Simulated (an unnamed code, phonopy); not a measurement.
## How NaI (Fm-3m) expands on warming

Symmetry: Fm-3m, No. 225, cubic system. Conventional cell: a = 6.260 Å, b = 6.260 Å, c = 6.260 Å, α = 90.00°, β = 90.00°, γ = 90.00°. Nearest to Na lie 6 I at 3.13 Å. I has 6 Na at 3.13 Å nearest. Farther neighbours and most contacts between anions are not listed.

```
method                                           : DFT LDA, scalar-relativistic, plane waves, PAW
program                                          : the unnamed code and phonopy 4.10.0
settings of one run                              : cutoff 487.2 eV, 12×12×12 k-mesh, fixed occupations, highest temperature 500 K, menu sort converge, 4×4×4 q-mesh
cost                                             : 8 runs, 89 min in all on 4 threads of Arm Neoverse V2, shared host (the runs of this entry)
notes                                            : The program’s warnings: thermal expansion settings.
settings of these figures                        : LDA, 487.2 eV, k 12×12×12, q 4×4×4
volume expansion coefficient at 298 K            : 139.6 1e-6/K
C_P at 298 K                                     : 26.34 J/mol-atom/K
entropy at 298 K                                 : 48.99 J/mol-atom/K
isothermal bulk modulus at 298 K                 : 16.71 GPa
Grüneisen parameter at 298 K                     : 1.828
volume at 298 K                                  : 31.86 Å³/atom
principal linear expansion coefficients at 298 K : 46.52, 46.52, 46.52 1e-6/K
```

Near room temperature NaI expands by 140 × 10⁻⁶/K in volume by LDA, with C_P = 26.3 J/(mol K) per mole of atoms and B_T = 16.7 GPa. C_P at room temperature is 106 % of the classical 3R an atom; C_V is 98 %, and the rest is expansion work.

[Logs are printed without paths, hosts, clocks, repeated set-up lines and the standing remarks that a program may print on its own settings, such as how far it seeks lower states.]

[Hosts, paths, dates, database ids (printed as entryN), source tags and the programs' standing remarks are cut or masked in the printed files.]

[A step with changed settings may run another functional than the one named; its input shows which.]
